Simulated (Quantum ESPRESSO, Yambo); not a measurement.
# Excitons of CuI (Marshite) on ever denser meshes, part 2 of 3

Aim: follow the lowest exciton of CuI (Marshite) as the mesh is refined.

Quantum ESPRESSO 7.5 and Yambo 5.3.0; PBE and many-body steps on it, plane waves. Known limits of the many-body steps: not at the basis limit; d shell near the gap, gap tends to lie low; no spin-orbit coupling in some runs; bindings not settled in the k mesh.

So far. Step 4 (Screening and self-energy, 4×4×4 mesh, 148 bands …): The gap on the mesh goes from 1.10 eV to 1.61 eV, a correction of +0.51 eV. Step 5 (Empty states on the mesh, 4×4×4 mesh, 62 bands): On this mesh the gap is 0.942 eV.

The database entry behind the starting cell differs from later determinations by our own check (about 0.15 % long (mineral sample)), so it need not match the best structure at ambient conditions.

In doubt: a PseudoDojo file used here is known to give poor structures and forces, which bears on pressures, cells, forces and phonons.

### Step 7. Excitons

Light makes an electron and a hole together. The Bethe-Salpeter equation adds their screened attraction and their exchange, in a window of bands around the gap.

This step: Bethe-Salpeter equation on PBE with a scissors shift with spin-orbit coupling, plane waves, norm-conserving pseudopotentials.

Contents of bse3.in:

```
optics
bss
bse
em1s
dipoles
rim_cut
RandQpts= 1000000
RandGvec= 1 RL
Chimod= "HARTREE"
BSKmod= "SEX"
BSEmod= "resonant"
BSSmod= "d"
BSENGexx= 20 Ry
BSENGBlk= 4 Ry
% BSEQptR
 1 | 1 |
%
% BSEBands
 31 | 38 |
%
% BEnRange
 0 | 4 | eV
%
% BDmRange
 0.1 | 0.1 | eV
%
BEnSteps= 81
% BLongDir
 1 | 0 | 0 |
%
% BndsRnXs
 19 | 62 |
%
NGsBlkXs= 4 Ry
% LongDrXs
 1 | 1 | 1 |
%
% KfnQP_E
 0.511 | 1.0 | 1.0 |
%
WRbsWF
FFTGvecs= 38 Ry
```

Run with:

```
> OMP_NUM_THREADS=2 mpirun -n 4 yambo -F bse3.in -J bse3 -C bse3 > bse3.log
```

The log of the run:

```text
 Yambo, version 5.3.0

 [02] CORE Variables Setup
 =========================

  [... cell, symmetries and grids as in the set-up ...]

  [02.05] Energies & Occupations
  ==============================

  [X] === General ===
  [X] Electronic Temperature                        :  0.000000  0.000000 [eV K]
  [X] Bosonic    Temperature                        :  0.000000  0.000000 [eV K]
  [X] Finite Temperature mode                       : no
  [X] El. density                                   :  0.64610E+24 [cm-3]
  [X] Fermi Level                                   :  8.702965 [eV]

  [X] === Gaps and Widths ===
  [X] Conduction Band Min                           :  0.942455 [eV]
  [X] Valence Band Max                              :  0.000000 [eV]
  [X] Filled Bands                                  :   36
  [X] Empty Bands                                   :   37   62
  [X] Direct Gap                                    :  0.942455 [eV]
  [X] Direct Gap localized at k                     :  1
  [X] Indirect Gap                                  :  0.942455 [eV]
  [X] Indirect Gap between kpts                     :  1  1
  [X] Last valence band width                       :  1.545122 [eV]
  [X] 1st conduction band width                     :  3.109836 [eV]

 [03] Transferred momenta grid and indexing
 ==========================================

 [BZ sampling] Q-grid is User defined and/or read from the database

 IBZ Q-points                                      :   8
 BZ  Q-points                                      :   64

 K/Q-points units:
 rlu = crystal or reduced units; cc = cartesian coordinates; iku = interal k-units

 Q [1]          [rlu]:  0.000000  0.000000  0.000000
 Q [2]          [rlu]:  0.42768E-17  0.42768E-17  0.25000
 Q [3]          [rlu]: -0.85536E-17 -0.85536E-17 -0.50000
 Q [4]          [rlu]:  0.36222E-17  0.25000      0.25000
 Q [5]          [rlu]:  0.32032E-16  0.25000      0.50000
 Q [6]          [rlu]: -0.85536E-17  0.25000     -0.25000
 Q [7]          [rlu]: -0.72444E-17 -0.50000     -0.50000
 Q [8]          [rlu]:  0.250000 -0.500000 -0.250000

  [03.01] X + BSE indexes
  =======================

   [03.01.01] Sigma indexes
   ========================

 [04] Coloumb potential Random Integration (RIM)
 ===============================================

  [04.01] RIM initialization
  ==========================

  * Diagonal components only detected *

  8 x (sBL volume)        :  0.082461 [a.u.]
  sBZ random points       :  1000000
  Points outside the sBZ  :   7968281
  RL volume               :  0.659691 [a.u.]
  Integrated volume       :  0.662317 [a.u.]

  [04.02] RIM integrals
  =====================

  Gamma point sphere radius             :  0.078953 [a.u.]
  Points outside the sphere             :   800476
  [Int_sBZ(q=0) 1/q^2]*(Vol_sBZ)^(-1/3) =:  7.776341
                                 should be <:  7.795600

  Summary of Coulomb integrals for non-metallic bands |Q|[au] RIM/Bare

  Q [1] 0.100000E-4 0.997530 * Q [2] 0.237462 1.067779
  Q [4] 0.274197 1.066842 * Q [6] 0.387774 1.030576
  Q [5] 0.454705 1.022482 * Q [3] 0.474924 1.021209
  Q [7] 0.548395 1.017473 * Q [8] 0.613124 1.014291

 [05] External/Internal QP corrections
 =====================================

 [QP_apply] Action to be applied: USER defined scissor

  [05.01]  QP corrections report
  ==============================

  [K+QP] === General ===
  [K+QP] Electronic Temperature                     :  0.000000  0.000000 [eV K]
  [K+QP] Bosonic    Temperature                     :  0.000000  0.000000 [eV K]
  [K+QP] Finite Temperature mode                    : no
  [K+QP] El. density                                :  0.64610E+24 [cm-3]
  [K+QP] Fermi Level                                :  0.000000 [eV]

  [K+QP] === Gaps and Widths ===
  [K+QP] Conduction Band Min                        :  1.453455 [eV]
  [K+QP] Valence Band Max                           :  0.000000 [eV]
  [K+QP] Filled Bands                               :   36
[...]
[K+QP] Last valence band width                    :  1.545122 [eV]
  [K+QP] 1st conduction band width                  :  3.109836 [eV]

  [coarse-grid] Minimum Bare Gap        [ev]:  0.942455
  [coarse-grid] Minimum Gap Correction  [ev]:  0.511000

  Eqp @ K [1]
  -111.6281 -111.6281  -70.8057  -70.8057  -68.2216  -68.2216  -68.2216  -68.2216
  -46.91414 -46.91414 -46.91414 -46.91414 -45.20346 -45.20346 -45.20081 -45.20081
  -45.20081 -45.20081 -14.19721 -14.19721  -4.25633  -4.25633  -3.66515  -3.66515
  -3.665149 -3.665149 -2.000239 -2.000239 -2.000239 -2.000239 -0.420772 -0.420772
  -0.763255E-7 -0.664638E-7 -0.557625E-7   0.00000      1.45346      1.45346      5.16258      5.16258
    5.23955   5.23955   5.23955   5.23955   8.62801   8.62801  10.05442  10.05442
[...]
14.13512  14.13512  22.95265  22.95270  22.95271  22.95286
  Eqp @ K [2]
[...]
17.31819  17.31820  17.52417  17.52514  17.55146  17.55151
  Eqp @ K [3]
[...]
17.98317  17.98317  19.88100  19.88102  19.95143  19.95149
  Eqp @ K [4]
[...]
16.94417  16.94417  17.17648  17.17648  18.22838  18.22840
  Eqp @ K [5]
[...]
17.08242  17.08971  17.58612  17.60472  18.73387  18.76603
  [... 2 further k-points ...]
  Eqp @ K [8]
[...]
-1.722404 -1.709412 -1.423366 -1.334706  4.563292  4.981296  4.985774  5.053983
    6.35432   6.40290   6.70740   6.75519  10.45645  10.89636  12.10869  12.15092
   12.33109  12.58565  12.83753  12.87040  15.35759  15.40384  16.70409  16.75992
   16.98480  16.99984  17.16474  17.17027  17.84928  17.86265

 [06] Dipoles
 ============

  [06.01] Setup: observables and procedures
  =========================================

  [WARNING] [x,Vnl] slows the Dipoles computation. To neglect it rename the ns.kb_pp file

  [WARNING] [r,Vnl^pseudo] included in position and velocity dipoles.

  [WARNING] In case H contains other non local terms, these are neglected

 [07] Static Dielectric Matrix
 =============================

 [WR./bse3//ndb.em1s]------------------------------------------------------------
  Brillouin Zone Q/K grids (IBZ/BZ)                :    8   64    8   64
  RL vectors                                       :  1471 [WF]
  Coulomb cutoff potential                         : none
  Electronic Temperature                           :  0.000000 [K]
  Bosonic    Temperature                           :  0.000000 [K]
  Static diel. fun.  energies                      : Perdew, Burke & Ernzerhof(X)+Perdew, Burke & Ernzerhof(C)
  wavefunctions                                    : Perdew, Burke & Ernzerhof(X)+Perdew, Burke & Ernzerhof(C)
  Global Gauge                                     : length
  X matrix size                                    :   65
  X band range                                     :   19   62
  X e/h energy range                               : -1.000000 -1.000000 [eV]
  X Time ordering                                  : T
  X Hxc Kernel                                     : HARTREE
  X Drude frequency                                :  0.000000  0.000000
  X poles                                          :  100.0000 [o/o]
  RL vectors in the sum                            :  1471
  [r,Vnl] included                                 : yes
  Field direction                                  :  0.577350E-5  0.577350E-5  0.577350E-5
  BZ energy Double Grid                            : no
  BZ energy DbGd points                            : 0
  BZ Q point size factor                           : -1.000000
  X Optical Averaged directions                    : none

 [08] Bethe Salpeter Equation driver
 ===================================

  [08.01] Bethe Salpeter Equation @q1
  ===================================

   [08.01.01] Transition pre-analysis @q1
   ======================================

   [08.01.02] Transition Groups build-up @q1
   =========================================

   [BSK] Transition groups (total):  16
   [BSK] Size (resonant):   768
   [BSK]         (total):   768
   [BSK] N. of matrices :  1

   [08.01.03] Loading Dipoles @q1
   ==============================

   [08.01.04] Independent Particles properties @q1
   ===============================================

   ==========================================================

   [BSE] Exchange components :   561
   [BSE] Correlation components :   65  283

    [08.01.05.01] Screened interaction header I/O
    =============================================

    [08.01.05.02] Main kernel loop
    ==============================

    [08.01.05.03] Wave-Function Phases
    ==================================

    [BSE] WF phases found       :  17.83854 [o/o]

   [08.01.06] BSE solver(s) @q1
   ============================

   [08.01.07] Diago Solver @q1
   ===========================

 [11] Game Over & Game summary
```

This step gave:

- transitions in the window: 768
- direct gap of the transition levels: 1.453 eV
- lowest state: 1.212 eV
- first strong exciton (over a fiftieth of the strongest listed): 1.221 eV
- binding of the lowest state below the direct gap: 0.2410 eV
- Coulomb term of one mesh cell: 0.2540 eV

The binding is 0.95 times the screened Coulomb term of one mesh cell (0.25 eV), so it is not shown settled.

The lowest state lies at 1.212 eV, 0.241 eV under the direct gap.

Lines within 3 meV are set at the lowest of them, and the highest group, which the list may cut short, is left out. Lines of the exciton spectrum (strongest = 100):

| position (eV) | lines merged | strength, relative |
| --- | --- | --- |
| 1.212 | 5 | 0.4 |
| 1.221 | 3 | 100 |
| 1.625 | 1 | 0.0 |
| 1.630 | 3 | 17 |
| 2.621 | 5 | 0.0 |
| 2.646 | 3 | 58 |

Field along x; broadening 0.1 eV; transition window only. Limits: finite bands, cutoff and mesh; d shell near the gap, gap tends to lie low; exciton not shown settled in the k mesh. ε₂ against photon energy; read off at these points:

| photon energy (eV) | BSE | no electron-hole interaction |
| --- | --- | --- |
| 0.00 | 0.187 | 0.120 |
| 0.15 | 0.233 | 0.143 |
| 0.30 | 0.301 | 0.175 |
| 0.40 | 0.367 | 0.204 |
| 0.55 | 0.520 | 0.264 |
| 0.70 | 0.809 | 0.359 |
| 0.85 | 1.47 | 0.528 |
| 0.95 | 2.51 | 0.725 |
| 1.10 | 8.18 | 1.35 |
| 1.20 | 19.1 | 2.38 |
| 1.25 | 18.5 | 3.39 |
| 1.40 | 5.36 | 13.2 |
| 1.50 | 3.63 | 14.0 |
| 1.65 | 4.36 | 3.91 |
| 1.80 | 1.71 | 2.79 |
| 1.95 | 1.08 | 2.17 |
| 2.05 | 1.01 | 1.20 |
| 2.20 | 1.20 | 0.785 |
| 2.35 | 1.96 | 0.729 |
| 2.50 | 4.93 | 0.867 |
| 2.60 | 11.7 | 1.11 |
| 2.65 | 14.8 | 1.32 |
| 2.75 | 14.1 | 2.09 |
| 2.90 | 7.71 | 6.26 |
| 3.05 | 3.94 | 11.2 |
| 3.15 | 2.65 | 10.1 |
| 3.30 | 1.41 | 9.55 |
| 3.45 | 1.06 | 4.23 |
| 3.60 | 1.38 | 1.72 |
| 3.70 | 2.06 | 1.26 |
| 3.85 | 2.22 | 1.19 |
| 4.00 | 3.61 | 1.71 |

### Step 8. Empty states on the mesh, 6×6×6 mesh, 62 bands

This step: Quantum ESPRESSO 7.5; DFT, PBE with spin-orbit coupling, plane waves, norm-conserving pseudopotentials.

Contents of pw.in:

```
&control
  calculation = 'nscf'
  prefix = 'x'
  outdir = 'o'
  pseudo_dir = 'pseudo'
/
&system
  ibrav = 0
  nat = 2
  ntyp = 2
  ecutwfc = 84.0
  nbnd = 62
  force_symmorphic = .true.
  noncolin = .true.
  lspinorb = .true.
/
&electrons
  conv_thr = 1e-9
  electron_maxstep = 80
  diago_full_acc = .true.
  diago_thr_init = 5e-6
/
ATOMIC_SPECIES
  Cu 63.546 Cu.upf
  I 126.9 I.upf
CELL_PARAMETERS angstrom
  0.0000000000 3.0315000000 3.0315000000
  3.0315000000 0.0000000000 3.0315000000
  3.0315000000 3.0315000000 0.0000000000
ATOMIC_POSITIONS crystal
  Cu 0.2500000000 0.2500000000 0.2500000000
  I 0.0000000000 0.0000000000 0.0000000000
K_POINTS automatic
  6 6 6 0 0 0
```

Run with:

```
> OMP_NUM_THREADS=1 mpirun -n 8 pw.x -nk 4 -in pw.in > pw.out
```

The log of the run:

```text
[banner, memory and clock lines left out]
Program PWSCF v.7.5 starts

     Atomic positions and unit cell read from directory:
     o/x.save/

     Message from routine setup:
     using ibrav=0 with symmetry is DISCOURAGED, use correct ibrav instead

     bravais-lattice index     =            0
     lattice parameter (alat)  =       8.1016  a.u.
     unit-cell volume          =     376.0099 (a.u.)^3
     number of atoms/cell      =            2
     number of atomic types    =            2
     number of electrons       =        36.00
[...]
24.2413  24.2413  27.5457  27.5457  27.7116  27.7154

          k = 0.2357 0.2357-0.2357 (  4879 PWs)   bands (ev):

  -102.9251-102.9251 -62.1026 -62.1026 -59.5186 -59.5186 -59.5186 -59.5186
[...]
14.0331  14.0444  14.9431  14.9431  17.2865  17.2865  17.8417  17.8417
    17.8991  17.9080  21.9756  21.9756  23.4648  23.4648  23.5598  23.5809
    24.2762  24.2762  24.8402  24.8402  24.8898  24.9018

          k =-0.3536-0.3536 0.3536 (  4910 PWs)   bands (ev):

     [... further k-points ...]

     highest occupied, lowest unoccupied level (ev):     8.7030    9.6454

     XML data file, pseudopotentials, collected wavefunctions
```

Wall time 7 s (8 MPI ranks); peak memory 0.68 GiB.

Numbers from this step:

```
gap                                                           : 0.9425 eV
k of the valence top                                          : 0, 0, 0
k of the conduction bottom                                    : 0, 0, 0
least direct gap                                              : 0.9425 eV
k points computed                                             : 16
lowest point of the top converged band, above the valence top : 16.20 eV
```

On this mesh the gap is 0.942 eV.

### Step 9. Conversion and set-up

This step: Yambo 5.3.0; conversion and set-up on PBE with spin-orbit coupling, plane waves, norm-conserving pseudopotentials.

Run with:

```
> (cd o/x.save; p2y > p2y.log; mv SAVE ../..); yambo > setup.log
```

The log of the run:

```text
 Yambo, version 5.3.0

 [02] CORE Variables Setup
 =========================

  [02.01] Unit cells
  ==================

  Cell kind             :  FCC
  Atoms in the cell     :  Cu  I
  number of Cu atoms    :  1
  number of I  atoms    :  1

  List of atomic masses
  Mass of Cu    :  63.54600
  Mass of I     :  126.9000

  List of atomic coordinates    : [cc]
  Cu1       :  2.864352  2.864352  2.864352  order 1
  I1       :  0.000000  0.000000  0.000000  order 2

  Alat factors          :  5.728705  5.728705  5.728705 [a.u.]
  Direct lattice volume :  376.0099 [a.u.]
[...]
Q [ 1]         [rlu]:  0.000000  0.000000  0.000000
 Q [ 2]         [rlu]:  0.54360E-17  0.54360E-17  0.16667
 Q [ 3]         [rlu]:  0.10872E-16  0.10872E-16  0.33333
[...]
Q [ 8]         [rlu]: -0.85536E-17  0.16667     -0.33333
 Q [ 9]         [rlu]: -0.10872E-16  0.16667     -0.16667
 Q [10]         [rlu]:  0.48296E-17  0.33333      0.33333
     [... 4 further rows ...]
 Q [15]         [rlu]:  0.166667  0.333333 -0.333333
 Q [16]         [rlu]:  0.166667 -0.500000 -0.333333

  [03.01] X indexes
  =================

   [03.01.01] Sigma indexes
   ========================

 [06] Game Over & Game summary
```

### Step 10. k mesh (6×6×6)

This step: Bethe-Salpeter equation on PBE with a scissors shift with spin-orbit coupling, plane waves, norm-conserving pseudopotentials.

bse5.in, as its differences from bse3.in of step 7:

```diff
@@ -18,3 +18,3 @@
 % BSEBands
- 31 | 38 |
+ 33 | 38 |
 %
```

Run with:

```
> OMP_NUM_THREADS=2 mpirun -n 4 yambo -F bse5.in -J bse5 -C bse5 > bse5.log
```

The log of the run:

```text
 Yambo, version 5.3.0

 [02] CORE Variables Setup
 =========================

  [... cell, symmetries and grids as in the set-up ...]

  [02.05] Energies & Occupations
  ==============================

  [X] === General ===
  [X] Electronic Temperature                        :  0.000000  0.000000 [eV K]
  [X] Bosonic    Temperature                        :  0.000000  0.000000 [eV K]
  [X] Finite Temperature mode                       : no
  [X] El. density                                   :  0.64610E+24 [cm-3]
  [X] Fermi Level                                   :  8.702965 [eV]

  [X] === Gaps and Widths ===
  [X] Conduction Band Min                           :  0.942455 [eV]
  [X] Valence Band Max                              :  0.000000 [eV]
  [X] Filled Bands                                  :   36
  [X] Empty Bands                                   :   37   62
  [X] Direct Gap                                    :  0.942455 [eV]
  [X] Direct Gap localized at k                     :  1
  [X] Indirect Gap                                  :  0.942455 [eV]
  [X] Indirect Gap between kpts                     :  1  1
  [X] Last valence band width                       :  1.545122 [eV]
  [X] 1st conduction band width                     :  2.699528 [eV]

 [03] Transferred momenta grid and indexing
 ==========================================

 [BZ sampling] Q-grid is User defined and/or read from the database

 IBZ Q-points                                      :  16
 BZ  Q-points                                      :  216

 K/Q-points units:
 rlu = crystal or reduced units; cc = cartesian coordinates; iku = interal k-units

 Q [ 1]         [rlu]:  0.000000  0.000000  0.000000
 Q [ 2]         [rlu]:  0.54360E-17  0.54360E-17  0.16667
[...]
Global Gauge                                     : length
  X matrix size                                    :   65
  X band range                                     :   19   62
  X e/h energy range                               : -1.000000 -1.000000 [eV]
  X Time ordering                                  : T
  X Hxc Kernel                                     : HARTREE
  X Drude frequency                                :  0.000000  0.000000
  X poles                                          :  100.0000 [o/o]
  RL vectors in the sum                            :  1471
  [r,Vnl] included                                 : yes
  Field direction                                  :  0.577350E-5  0.577350E-5  0.577350E-5
  BZ energy Double Grid                            : no
  BZ energy DbGd points                            : 0
  BZ Q point size factor                           : -1.000000
  X Optical Averaged directions                    : none

 [08] Bethe Salpeter Equation driver
 ===================================

  [08.01] Bethe Salpeter Equation @q1
  ===================================

   [08.01.01] Transition pre-analysis @q1
   ======================================

   [08.01.02] Transition Groups build-up @q1
   =========================================

   [BSK] Transition groups (total):   32
   [BSK] Size (resonant):  1728
   [BSK]         (total):  1728
   [BSK] N. of matrices :  1

   [08.01.03] Loading Dipoles @q1
   ==============================

   [08.01.04] Independent Particles properties @q1
   ===============================================

   ==========================================================

   [BSE] Exchange components :   561
   [BSE] Correlation components :   65  283

    [08.01.05.01] Screened interaction header I/O
    =============================================

    [08.01.05.02] Main kernel loop
    ==============================

    [08.01.05.03] Wave-Function Phases
    ==================================

    [BSE] WF phases found       :  30.72917 [o/o]

   [08.01.06] BSE solver(s) @q1
   ============================

   [08.01.07] Diago Solver @q1
   ===========================

 [11] Game Over & Game summary
```

Numbers from this step:

- transitions in the window: 1728
- direct gap of the transition levels: 1.453 eV
- lowest state: 1.230 eV
- first strong exciton (over a fiftieth of the strongest listed): 1.233 eV
- binding of the lowest state below the direct gap: 0.2235 eV
- Coulomb term of one mesh cell: 0.2474 eV

The binding is 0.90 times the screened Coulomb term of one mesh cell (0.25 eV), so it is not shown settled.

The lowest state lies at 1.230 eV, 0.223 eV under the direct gap.

The window of bands is narrower than in the first exciton run, so this row is not like for like with it.

(Part 2 of 3 ends here.)

[Paths, hosts, dates, memory and timing lines, banners, echoed tables and standing remarks are left out of the program output.]

[Logs are printed without paths, hosts, clocks, repeated set-up lines and the standing remarks that a program may print on its own settings, such as how far it seeks lower states.]

[Runs of the session that timed out or met a known fault of the program may be left out.]

[Hosts, paths, dates, database ids (printed as entryN), source tags and the programs' standing remarks are cut or masked in the printed files.]
